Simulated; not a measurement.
# Anharmonic phonons and stability of AlP (F-43m), part 2 of 2

Wanted: self-consistent phonon frequencies, thermal pressure and a stability verdict for AlP.

DFT LDA, scalar-relativistic, plane waves, PAW; PAW set soft_1.

So far. Step 2 (Probe on a coarse mesh): The start is under -0.79 GPa at this level and looks like an insulator or semiconductor on this mesh. Step 4 (Relaxing to small residual forces and stress): The residual pressure is 0.0014 GPa, small enough for phonons. The relaxed cell has a = 5.434 Å (conventional setting).

The database entry behind the starting cell differs from later determinations by our own check (0.1 to 0.3 % short, probably kX units), so it need not match the best structure at ambient conditions.

## (5) Self-consistent phonons

Harmonic theory ignores how far atoms move; here frames sampled at temperature supply the forces, and the run stops at an error target or a frame limit.

Input file input.yaml:

```yaml
crystal:
  lattice:
    - [0.0, 2.7169490096, 2.7169490096]
    - [2.7169490096, 0.0, 2.7169490096]
    - [2.7169490096, 2.7169490096, 0.0]
  atoms:
    - { symbol: Al, position: [0.0, 0.0, 0.0] }
    - { symbol: P, position: [0.25, 0.25, 0.25] }
kpoints:
  mp_grid: { grid: [6, 6, 6] }
hamiltonian:
  xc: lda
  pseudopotentials: { kind: paw, paw: { folder: soft_1 }, xc_functional: pbe }
scf:
  occupations: { method: fixed }
  lower_state_search: "off"
output:
  stress: true
  eigenvalues: true
phonons:
  method: fd
  dielectric: false
  supercell: [2, 2, 2]
  temperatures: { t_max: 1000, t_step: 50 }
  qpath:
    path:
      - [[0.0, 0.0, 0.0], [-0.5, -0.5, 0.0], [-0.375, -0.375, 0.25]]
      - [[-0.375, 0.0, 0.375], [0.0, 0.0, 0.0], [0.0, 0.0, 0.5], [-0.5, -0.25, 0.25], [-0.5, -0.5, 0.0]]
    npoints: 10
  self_consistent:
    temperatures: [100.0, 300.0, 600.0]
    max_frames: 96
    max_frequency_error: 3.0
```

Started as:

```
$ dft run input.yaml --threads 8 --pin off --max-ram 16384MiB --backend cpu --events-out ev --progress --plain --runs-dir out
```

Numbers of over 12 decimals in the logs are rounded to 6 here.

What it wrote:

```text
[...]
Crystal: 16 atoms, lattice volume = 320.896 Å³
Basis set: ecut = 420 eV, 6231 PW (Γ)
Bands: 48, of which v1, the nominal top of the filled ones, is band 32 counted from 1 (31 counted from 0)
Symmetry: 192 space group operations
k-points: 4 of 27 (time reversal used)
[...]
SCF iter   1: F=—  HF=-9920.252022 eV  |F-HF|=—  |Δ(HF+E_count)|=         —  Δρ=4.40e-8  dr2=4.05e-12  ethr=1.00e-12  ⟨swp⟩=3.0  Hψ=482  notcnv=0
[...]
SCF iter   2: F=-9920.252022 eV  HF=-9920.252022 eV  |F-HF|=0.00e0  |Δ(HF+E_count)|=  3.64e-12  Δρ=2.40e-8  dr2=1.24e-12  ethr=1.00e-12  ⟨swp⟩=3.0  Hψ=444  notcnv=0
SCF 1 converged in 2 iterations: F = -9920.252022 eV  dr2 = 1.24e-12
[...]
Symmetry: 2 space group operations
k-points: 10 of 27 (time reversal used)
[...]
SCF iter   7: F=-9920.251986 eV  HF=-9920.251986 eV  |F-HF|=1.82e-12  |Δ(HF+E_count)|=  3.64e-12  Δρ=1.64e-8  dr2=1.34e-12  ethr=1.00e-12  ⟨swp⟩=7.0  Hψ=2105  notcnv=0
SCF 2 converged in 7 iterations: F = -9920.251986 eV  dr2 = 1.34e-12
[...]
SCF iter   1: F=—  HF=-9920.251991 eV  |F-HF|=—  |Δ(HF+E_count)|=         —  Δρ=6.17e-5  dr2=1.94e-5  ethr=8.46e-9  ⟨swp⟩=3.8  Hψ=1975  notcnv=0  defer=83
eigensolver tolerance schedule calibrated: the retry pair's looser diagonalisation under-reported the residual by θ = 0.72 (0.13/decade); ethr = c·dr2/N_el runs at the constant in force after the calibration composes with the one it found (an armed cap, an earlier calibration), c = 6.0e-2
[...]
SCF iter   2: F=—  HF=-9920.251986 eV  |F-HF|=—  |Δ(HF+E_count)|=   4.56e-6  Δρ=3.05e-5  dr2=3.48e-6  ethr=8.46e-9  ⟨swp⟩=2.1  Hψ=633  notcnv=0  defer=83
[...]
SCF iter   6: F=-9920.251985 eV  HF=-9920.251985 eV  |F-HF|=0.00e0  |Δ(HF+E_count)|=  3.64e-12  Δρ=3.02e-8  dr2=5.42e-12  ethr=1.00e-12  ⟨swp⟩=6.3  Hψ=2354  notcnv=0
SCF 3 converged in 6 iterations: F = -9920.251985 eV  dr2 = 5.42e-12
[...]
── the supercell at rest and the probe, ahead of the frames of phonons at temperature ──
Symmetry: 1 space group operations
k-points: 14 of 27 (time reversal used)
[...]
SCF iter   1: F=—  HF=-9923.357675 eV  |F-HF|=—  |Δ(HF+E_count)|=         —  Δρ=4.54e-2  dr2=8.62e0  ethr=3.10e-3  ⟨swp⟩=7.3  Hψ=3095  notcnv=0  defer=156
[...]
SCF iter   9: F=-9920.252022 eV  HF=-9920.252022 eV  |F-HF|=2.55e-11  |Δ(HF+E_count)|=  6.93e-10  Δρ=1.48e-7  dr2=8.54e-11  ethr=2.50e-12  ⟨swp⟩=5.0  Hψ=2302  notcnv=0
SCF 1 converged in 9 iterations: F = -9920.252022 eV  dr2 = 8.54e-11
[...]
SCF iter   1: F=—  HF=-9923.355451 eV  |F-HF|=—  |Δ(HF+E_count)|=         —  Δρ=4.53e-2  dr2=8.61e0  ethr=3.10e-3  ⟨swp⟩=7.3  Hψ=3101  notcnv=0  defer=152
[...]
SCF iter   9: F=-9920.249828 eV  HF=-9920.249828 eV  |F-HF|=2.33e-10  |Δ(HF+E_count)|=  9.30e-10  Δρ=3.25e-7  dr2=4.59e-10  ethr=2.50e-12  ⟨swp⟩=5.4  Hψ=2363  notcnv=0
SCF 2 converged in 9 iterations: F = -9920.249828 eV  dr2 = 4.59e-10
[...]
── population 1 of phonons at temperature: 8 frames at 600 K, the first ──
── frame 1/8 of population 1 ──
[...]
SCF iter   1: F=—  HF=-9922.559574 eV  |F-HF|=—  |Δ(HF+E_count)|=         —  Δρ=4.53e-2  dr2=8.75e0  ethr=3.10e-3  ⟨swp⟩=7.3  Hψ=3048  notcnv=0  defer=177
[...]
SCF iter  10: F=-9919.409277 eV  HF=-9919.409277 eV  |F-HF|=3.46e-11  |Δ(HF+E_count)|=  3.93e-10  Δρ=1.27e-7  dr2=7.37e-11  ethr=2.50e-12  ⟨swp⟩=5.0  Hψ=2262  notcnv=0
SCF 1 converged in 10 iterations: F = -9919.409277 eV  dr2 = 7.37e-11
[...]
── frame 2/8 of population 1 ──
SCF iter   1: F=—  HF=-9922.589824 eV  |F-HF|=—  |Δ(HF+E_count)|=         —  Δρ=4.53e-2  dr2=8.74e0  ethr=3.10e-3  ⟨swp⟩=7.3  Hψ=3035  notcnv=0  defer=179
[...]
SCF iter  10: F=-9919.445822 eV  HF=-9919.445822 eV  |F-HF|=4.18e-11  |Δ(HF+E_count)|=  4.77e-10  Δρ=1.25e-7  dr2=7.48e-11  ethr=2.50e-12  ⟨swp⟩=5.0  Hψ=2304  notcnv=0
SCF 1 converged in 10 iterations: F = -9919.445822 eV  dr2 = 7.48e-11
[...]
── frame 3/8 of population 1 ──
SCF iter   1: F=—  HF=-9922.227090 eV  |F-HF|=—  |Δ(HF+E_count)|=         —  Δρ=4.51e-2  dr2=8.75e0  ethr=3.10e-3  ⟨swp⟩=7.5  Hψ=3102  notcnv=0  defer=180
[...]
SCF iter  10: F=-9919.101520 eV  HF=-9919.101520 eV  |F-HF|=3.46e-11  |Δ(HF+E_count)|=  3.27e-10  Δρ=1.31e-7  dr2=7.99e-11  ethr=2.50e-12  ⟨swp⟩=5.0  Hψ=2275  notcnv=0
SCF 1 converged in 10 iterations: F = -9919.101520 eV  dr2 = 7.99e-11
── frame 4/8 of population 1 ──
SCF iter   1: F=—  HF=-9922.189163 eV  |F-HF|=—  |Δ(HF+E_count)|=         —  Δρ=4.51e-2  dr2=8.77e0  ethr=3.10e-3  ⟨swp⟩=7.4  Hψ=3070  notcnv=0  defer=181
[...]
atom  15  Al     0.00000000    -0.00000000    -0.00000000
  atom  16  P     -0.00000000     0.00000000     0.00000000
  max |Σ_I F_I| component: 1.02e-16 eV/Å
--- Stress (GPa, compression-positive) ---
        0.039793      -0.000000       0.000000
       -0.000000       0.039793      -0.000000
        0.000000       0.000000       0.039793
  P = ⅓ Tr σ = 0.0398 GPa (0.398 kbar)
--- Band table (eV) ---
  k-point 0: bands = [... 28 lower, 4.2233, 4.9978, 4.9978, 4.9978, 6.4121, 6.4121, 6.4121, 7.3223, ... 12 higher]
  k-point 1: bands = [... 28 lower, 4.3742, 4.3742, 4.7503, 4.7503, 7.1283, 7.1283, 7.1283, 7.9522, ... 12 higher]
  k-point 2: bands = [... 28 lower, 4.1610, 4.1610, 4.2328, 4.2328, 7.0731, 8.0501, 8.1943, 8.1943, ... 12 higher]
  k-point 3: bands = [... 28 lower, 3.6279, 3.7984, 3.7984, 4.6880, 7.6908, 8.2879, 8.2879, 8.7455, ... 12 higher]
--- The result so far, ahead of the rings of phonons at temperature, which the run's own result has too ---
--- Phonons: 2 displaced members + reference (amplitude 0.0025 Å, Σ member SCF iterations 13) ---
  symmetry images taken by strict's conditions (phonons.symmetry_images: auto; settled by the asymmetry read); asymmetry of the core-correction force 3.9e-7 eV/Å at the most on a site, 5.3e-6 eV/Å summed over every site of the supercell
  ASR residual: 3.679e-4 → 0.000e0 eV/Å²; symmetrization residual: 1.015e-4 eV/Å²
  largest component of a force at the reference: 5.7e-17 eV/Å
  ASR residual per site (eV/Å²): 9.95e-5 3.68e-4
  Γ frequencies (cm⁻¹): 0.00 0.00 0.00 440.28 440.28 440.28
  density of states and harmonic sums: on the 2×2×2 q-mesh (no non-analytic term)
[...]
the ions' mean positions are those at rest
    free energy -1239.925603 ± 0.000011 eV a cell, of which vibrations 0.105900; entropy 9.628 ± 0.008 J/(mol·K) of cells
      by the supercell's own 45 modes alone, which lack the rigid motions: not to be laid beside figures on a mesh. There are none: the force constants hold no dipole–dipole term between the supercell's wave vectors
      the supercell's own free energy is the best Gaussian's, an upper bound on the crystal's, by how much is not told
    pressure 0.3995 ± 0.0097 GPa; at rest 0.0398, so that the ions' motion makes +0.3597
      stress (GPa, positive in compression): xx 0.3995 ± 0.0097, yy 0.3995 ± 0.0097, zz 0.3995 ± 0.0097, yz 0.0000 ± 0.0000, xz 0.0000 ± 0.0000, xy -0.0000 ± 0.0000
[...]
nothing is told beyond the Gaussian: the rings are not walked yet
    frequencies (cm⁻¹; below zero: imaginary; ±: error) of the harmonic crystal, of the Gaussian, of the free energy's second derivatives, each in its own ascending order
      q 0.0000 0.0000 0.0000
           440.28      440.05 ±  0.15      436.19 ±  0.23
           440.28      440.05 ±  0.15      436.19 ±  0.23
           440.28      440.05 ±  0.15      436.19 ±  0.23
      q 0.0000 0.0000 0.5000, and 3 like it
           101.66      100.38 ±  0.10      100.05 ±  0.09
           101.66      100.38 ±  0.10      100.05 ±  0.09
           336.28      335.08 ±  0.10      333.83 ±  0.50
           402.93      403.69 ±  0.10      401.72 ±  0.33
           426.94      427.26 ±  0.09      424.04 ±  0.10
           426.94      427.26 ±  0.09      424.04 ±  0.10
      q 0.0000 0.5000 0.5000, and 2 like it
           138.12      136.43 ±  0.09      135.83 ±  0.10
           138.12      136.43 ±  0.09      135.83 ±  0.10
           352.77      352.71 ±  0.14      351.26 ±  0.14
           412.80      412.32 ±  0.17      410.67 ±  0.44
           412.80      413.97 ±  0.15      411.16 ±  0.19
           413.09      413.97 ±  0.15      411.16 ±  0.19
  at 300 K
[...]
the ions' mean positions are those at rest
[...]
pressure 0.3576 ± 0.0056 GPa; at rest 0.0398, so that the ions' motion makes +0.3178
[...]
nothing is told beyond the Gaussian: the rings are not walked yet
[...]
q 0.0000 0.0000 0.0000
           440.28      438.03 ±  0.19      429.52 ±  0.27
           440.28      438.03 ±  0.19      429.52 ±  0.27
           440.28      438.03 ±  0.19      429.52 ±  0.27
      q 0.0000 0.0000 0.5000, and 3 like it
           101.66      100.52 ±  0.06       99.68 ±  0.06
           101.66      100.52 ±  0.06       99.68 ±  0.06
           336.28      333.95 ±  0.16      331.18 ±  0.21
           402.93      401.69 ±  0.10      397.64 ±  0.30
           426.94      425.30 ±  0.12      418.48 ±  0.16
           426.94      425.30 ±  0.12      418.48 ±  0.16
      q 0.0000 0.5000 0.5000, and 2 like it
           138.12      137.06 ±  0.07      135.55 ±  0.12
           138.12      137.06 ±  0.07      135.55 ±  0.12
           352.77      351.47 ±  0.18      348.48 ±  0.18
           412.80      410.02 ±  0.20      406.27 ±  0.27
           412.80      412.01 ±  0.15      406.27 ±  0.27
           413.09      412.01 ±  0.15      406.56 ±  0.23
  at 600 K
[...]
the ions' mean positions are those at rest
[...]
pressure 0.4720 ± 0.0178 GPa; at rest 0.0398, so that the ions' motion makes +0.4322
[...]
nothing is told beyond the Gaussian: the rings are not walked yet
[...]
q 0.0000 0.0000 0.0000
           440.28      435.08 ±  0.25      419.10 ±  0.44
           440.28      435.08 ±  0.25      419.10 ±  0.44
           440.28      435.08 ±  0.25      419.10 ±  0.44
      q 0.0000 0.0000 0.5000, and 3 like it
           101.66      100.05 ±  0.33       98.40 ±  0.35
           101.66      100.05 ±  0.33       98.40 ±  0.35
           336.28      331.78 ±  0.51      326.59 ±  0.55
           402.93      399.78 ±  0.46      392.10 ±  0.58
           426.94      422.75 ±  0.23      409.82 ±  0.39
           426.94      422.75 ±  0.23      409.82 ±  0.39
      q 0.0000 0.5000 0.5000, and 2 like it
           138.12      136.88 ±  0.46      134.02 ±  0.52
[...]
ASR residual: 3.679e-4 → 0.000e0 eV/Å²; symmetrization residual: 1.015e-4 eV/Å²
  largest component of a force at the reference: 5.7e-17 eV/Å
  ASR residual per site (eV/Å²): 9.95e-5 3.68e-4
  Γ frequencies (cm⁻¹): 0.00 0.00 0.00 440.28 440.28 440.28
  density of states and harmonic sums: on the 2×2×2 q-mesh (no non-analytic term)
[...]
--- Phonons at temperature: the self-consistent harmonic approximation ---
  32 frames of 16 atoms (2×2×2 cells), in populations of 8, 8 at 600 K and 8 at 300 K and 8 at 100 K: nothing lacks frames
  at 100 K
[...]
the ions' mean positions are those at rest
[...]
pressure 0.3995 ± 0.0097 GPa; at rest 0.0398, so that the ions' motion makes +0.3597
[...]
beyond the Gaussian, in the hollow that it stands in and those that the ions reach from there, by exact statistics on the surface that is fitted to the frames (rings of 14 beads):
      free energy -0.000140 ± 0.000027 eV a cell
      leaving out a pair of frames, or group of many, changes the fitted energy by up to 0.01 k_B T, T the rings' temperature (one standard deviation); of these ± those of the frequencies lack the bias that few frames leave, and those of the mean squares the mean places' part of it
      pressure -0.0019 ± 0.0008 GPa; with it, by the rings' own mean, 0.3976 ± 0.0098, so that the ions' motion makes +0.3578: by the supercell's own 45 modes alone, as the Gaussian's
      mean square displacement, over the three axes, of site 0 from 0, Al, the most changed: 0.01020 ± 0.00003 Å², of which +0.00006 beyond the Gaussian's
      softest frequency by how far the rings' centres move (above zero always: no sign of whether the crystal stands): 100.04 ± 0.11 cm⁻¹ at q 0.0000 0.0000 0.5000
[...]
q 0.0000 0.0000 0.0000
[...]
q 0.0000 0.0000 0.5000, and 3 like it
[...]
q 0.0000 0.5000 0.5000, and 2 like it
[...]
at 300 K
[...]
the ions' mean positions are those at rest
[...]
pressure 0.3576 ± 0.0056 GPa; at rest 0.0398, so that the ions' motion makes +0.3178
[...]
free energy -0.000579 ± 0.000060 eV a cell
[...]
q 0.0000 0.0000 0.0000
[...]
q 0.0000 0.0000 0.5000, and 3 like it
[...]
q 0.0000 0.5000 0.5000, and 2 like it
[...]
at 600 K
[...]
the ions' mean positions are those at rest
[...]
pressure 0.4720 ± 0.0178 GPa; at rest 0.0398, so that the ions' motion makes +0.4322
[...]
free energy -0.002575 ± 0.000126 eV a cell
[...]
q 0.0000 0.0000 0.0000
[...]
q 0.0000 0.0000 0.5000, and 3 like it
           101.66      100.05 ±  0.33       98.40 ±  0.35
           101.66      100.05 ±  0.33       98.40 ±  0.35
           336.28      331.78 ±  0.51      326.59 ±  0.55
           402.93      399.78 ±  0.46      392.10 ±  0.58
           426.94      422.75 ±  0.23      409.82 ±  0.39
           426.94      422.75 ±  0.23      409.82 ±  0.39
      q 0.0000 0.5000 0.5000, and 2 like it
           138.12      136.88 ±  0.46      134.02 ±  0.52
           138.12      136.88 ±  0.46      134.02 ±  0.52
           352.77      349.68 ±  0.85      343.99 ±  0.94
           412.80      407.33 ±  0.82      399.03 ±  0.35
           412.80      409.97 ±  0.21      399.03 ±  0.35
           413.09      409.97 ±  0.21      400.79 ±  0.91
```

Run time: 2.3 min. Hardware: 8 threads of Arm Neoverse V1, shared host; peak memory 1 GiB; 17 min of CPU time.

This step gave:

| Quantity | Value |
| --- | --- |
| point group | -43m |
| frames solved | 32 |
| pressure of the lattice at rest | 0.03979 GPa |

100 K; each column in its own order of rank; one wavevector of each set of like ones; translations left out; no LO-TO term. Modes at 100K, by row:

```tsv
q1	q2	q3	rank	harmonic (cm⁻¹)	gaussian (cm⁻¹)	gaussian error (cm⁻¹)	hessian (cm⁻¹)	hessian error (cm⁻¹)	path integral (cm⁻¹)	path integral error (cm⁻¹)
0	0	0	1	440.3	440.1	0.1	436.2	0.2	436	0.7
0	0	0	2	440.3	440.1	0.1	436.2	0.2	436	0.7
0	0	0	3	440.3	440.1	0.1	436.2	0.2	436	0.7
0	0	0.5	1	101.7	100.4	0.1	100	0.1	100	0.1
0	0	0.5	2	101.7	100.4	0.1	100	0.1	100	0.1
0	0	0.5	3	336.3	335.1	0.1	333.8	0.5	333.8	0.3
0	0	0.5	4	402.9	403.7	0.1	401.7	0.3	401.6	0.3
0	0	0.5	5	426.9	427.3	0.1	424	0.1	424.1	0.4
0	0	0.5	6	426.9	427.3	0.1	424	0.1	424.1	0.4
0	0.5	0.5	1	138.1	136.4	0.1	135.8	0.1	135.8	0.1
0	0.5	0.5	2	138.1	136.4	0.1	135.8	0.1	135.8	0.1
0	0.5	0.5	3	352.8	352.7	0.1	351.3	0.1	351	0.3
0	0.5	0.5	4	412.8	412.3	0.2	410.7	0.4	410.5	0.3
0	0.5	0.5	5	412.8	414	0.2	411.2	0.2	411.2	0.4
0	0.5	0.5	6	413.1	414	0.2	411.2	0.2	411.2	0.4
```

300 K; each column in its own order of rank; one wavevector of each set of like ones; translations left out; no LO-TO term. Modes at 300K, by row:

```tsv
q1	q2	q3	rank	harmonic (cm⁻¹)	gaussian (cm⁻¹)	gaussian error (cm⁻¹)	hessian (cm⁻¹)	hessian error (cm⁻¹)	path integral (cm⁻¹)	path integral error (cm⁻¹)
0	0	0	1	440.3	438	0.2	429.5	0.3	428.6	0.6
0	0	0	2	440.3	438	0.2	429.5	0.3	428.6	0.6
0	0	0	3	440.3	438	0.2	429.5	0.3	428.6	0.6
0	0	0.5	1	101.7	100.5	0.1	99.7	0.1	99.6	0.1
0	0	0.5	2	101.7	100.5	0.1	99.7	0.1	99.6	0.1
0	0	0.5	3	336.3	333.9	0.2	331.2	0.2	331	0.4
0	0	0.5	4	402.9	401.7	0.1	397.6	0.3	397.3	0.4
0	0	0.5	5	426.9	425.3	0.1	418.5	0.2	418.2	0.5
0	0	0.5	6	426.9	425.3	0.1	418.5	0.2	418.2	0.5
0	0.5	0.5	1	138.1	137.1	0.1	135.6	0.1	135.5	0.1
0	0.5	0.5	2	138.1	137.1	0.1	135.6	0.1	135.5	0.1
0	0.5	0.5	3	352.8	351.5	0.2	348.5	0.2	348.6	0.6
0	0.5	0.5	4	412.8	410	0.2	406.3	0.3	405.8	0.3
0	0.5	0.5	5	412.8	412	0.1	406.3	0.3	405.8	0.3
0	0.5	0.5	6	413.1	412	0.1	406.6	0.2	406.1	0.4
```

600 K; each column in its own order of rank; one wavevector of each set of like ones; translations left out; no LO-TO term. Modes at 600K, by row:

```tsv
q1	q2	q3	rank	harmonic (cm⁻¹)	gaussian (cm⁻¹)	gaussian error (cm⁻¹)	hessian (cm⁻¹)	hessian error (cm⁻¹)	path integral (cm⁻¹)	path integral error (cm⁻¹)
0	0	0	1	440.3	435.1	0.2	419.1	0.4	415.2	1.8
0	0	0	2	440.3	435.1	0.2	419.1	0.4	415.2	1.8
0	0	0	3	440.3	435.1	0.2	419.1	0.4	415.2	1.8
0	0	0.5	1	101.7	100.1	0.3	98.4	0.3	98.2	0.3
0	0	0.5	2	101.7	100.1	0.3	98.4	0.3	98.2	0.3
0	0	0.5	3	336.3	331.8	0.5	326.6	0.5	325.6	0.7
0	0	0.5	4	402.9	399.8	0.5	392.1	0.6	390.6	0.7
0	0	0.5	5	426.9	422.7	0.2	409.8	0.4	408.2	0.8
0	0	0.5	6	426.9	422.7	0.2	409.8	0.4	408.2	0.8
0	0.5	0.5	1	138.1	136.9	0.5	134	0.5	134.1	0.2
0	0.5	0.5	2	138.1	136.9	0.5	134	0.5	134.1	0.2
0	0.5	0.5	3	352.8	349.7	0.8	344	0.9	343.8	0.5
0	0.5	0.5	4	412.8	407.3	0.8	399	0.3	398.2	0.6
0	0.5	0.5	5	412.8	410	0.2	399	0.3	398.2	0.6
0	0.5	0.5	6	413.1	410	0.2	400.8	0.9	399.8	0.9
```

By temperature, by row:

```tsv
T (K)	verdict	pressure (GPa)	error (GPa)	vibrational free energy (eV/cell)	entropy (J/mol-cell/K)	free energy beyond the Gaussian (eV/cell)	mean-square displacement of the first Al, sum over three axes, rings (Å²)	rings doubtful
100	stable	0.3995	0.0097	0.1059	9.628	-1.40e-4	0.0102	false
300	stable	0.3576	0.0056	0.05415	39.29	-5.79e-4	0.02255	false
600	stable	0.472	0.018	-0.1174	68.45	-0.00258	0.04444	false
```

Table of lowest frequency on the supercell's wavevectors (translations apart) by temperature:

```tsv
temperature (K)	harmonic (cm⁻¹)	gaussian (cm⁻¹)	hessian (cm⁻¹)	path integral (cm⁻¹)
100	102	100	100	100
300	102	100	99.7	99.6
600	102	100	98.4	98.2
```

Free-energy Hessian at 600 K, interpolated by phonopy, no LO-TO term. Phonon branches along the path, in cm⁻¹:

```tsv
point	branch 1	branch 2	branch 3	branch 4	branch 5	branch 6
Γ	0	0	0	419	419	419
halfway	95	95	223	410	410	422
X	134	134	344	399	399	401
halfway	132	159	338	381	400	415
U	124	200	324	363	402	424
jump to K	124	200	324	363	402	424
halfway	75	132	226	409	413	419
Γ	0	0	0	419	419	419
halfway	69	69	208	415	415	418
L	98	98	327	392	410	410
halfway	117	177	314	371	407	422
W	160	192	325	352	407	423
halfway	147	163	334	371	403	418
X	134	134	344	399	399	401
```

The phonon branches as a text plot (rows in cm⁻¹):

```
    418 |**********    *****************************************
    400 |       ****************               ***  *************
    382 |             ***   **                    ****        **
    364 |                ***                          ***   **
    347 |            ***                                 ***  ***
    329 |          **   ***                      ****    *****
    311 |         *        *                    *    ****
    293 |                   **                 *
    276 |       **
    258 |                     **             **
    240 |
    222 |     **                *
    204 |                 ****              *           **
    187 |                *       **                    *  ***
    169 |    *          *     **           *          *   *  *
    151 |              *                             *   * *****
    133 |          ********     *  **               *  **     ***
    116 |  **   ***        *             **       ** **
     98 |     **            **** **            ******
     80 |    *                  *            **
     62 | *                      *****  *  **
     44 |  **                      **    **
     27 | *                          *  *
      9 |*                            **
         Γ           X  U|K            Γ         L        W     X
```

The highest branch reaches 427 cm⁻¹ on this path, between K and Γ. No branch goes imaginary on this path.

## (6) What came out

| Quantity | Value |
| --- | --- |
| 100 K | stable; softest mode 100 cm⁻¹ (harmonic 102); pressure 0.400 GPa |
| 300 K | stable; softest mode 99.7 cm⁻¹ (harmonic 102); pressure 0.358 GPa |
| 600 K | stable; softest mode 98.4 cm⁻¹ (harmonic 102); pressure 0.472 GPa |

What this shows: At fixed cell AlP is judged stable at 100 K, stable at 300 K and stable at 600 K. The crystal is harmonically stable on these wavevectors; at fixed cell its lowest frequency is 102 cm⁻¹ in the harmonic picture and 98.4 cm⁻¹ from the free energy at 600 K. At 600 K the largest relative shift among harmonically stable modes above 20 cm⁻¹ that exceeds three times its error is at q = (0, 0, 0): 440 cm⁻¹ becomes 419 ± 0.4 cm⁻¹, matching modes by rank. The pressure column includes 0.040 GPa of the lattice at rest on the supercell's coarser k-mesh; in the Gaussian the ions' motion adds +0.43 GPa at 600 K, from the supercell's own modes alone. The cell is held fixed, the 16-atom supercell samples only its own wavevectors, and LO–TO splitting and linewidths are not included; the verdicts are statistical. The PAW files were made for PBE and are used here under another functional, for which the program regenerates the frozen cores.

[Logs are printed without paths, hosts, clocks, repeated set-up lines and the standing remarks that a program may print on its own settings, such as how far it seeks lower states.]

[Hosts, paths, dates, database ids (printed as entryN), source tags and the programs' standing remarks are cut or masked in the printed files.]

[A step with changed settings may run another functional than the one named; its input shows which.]
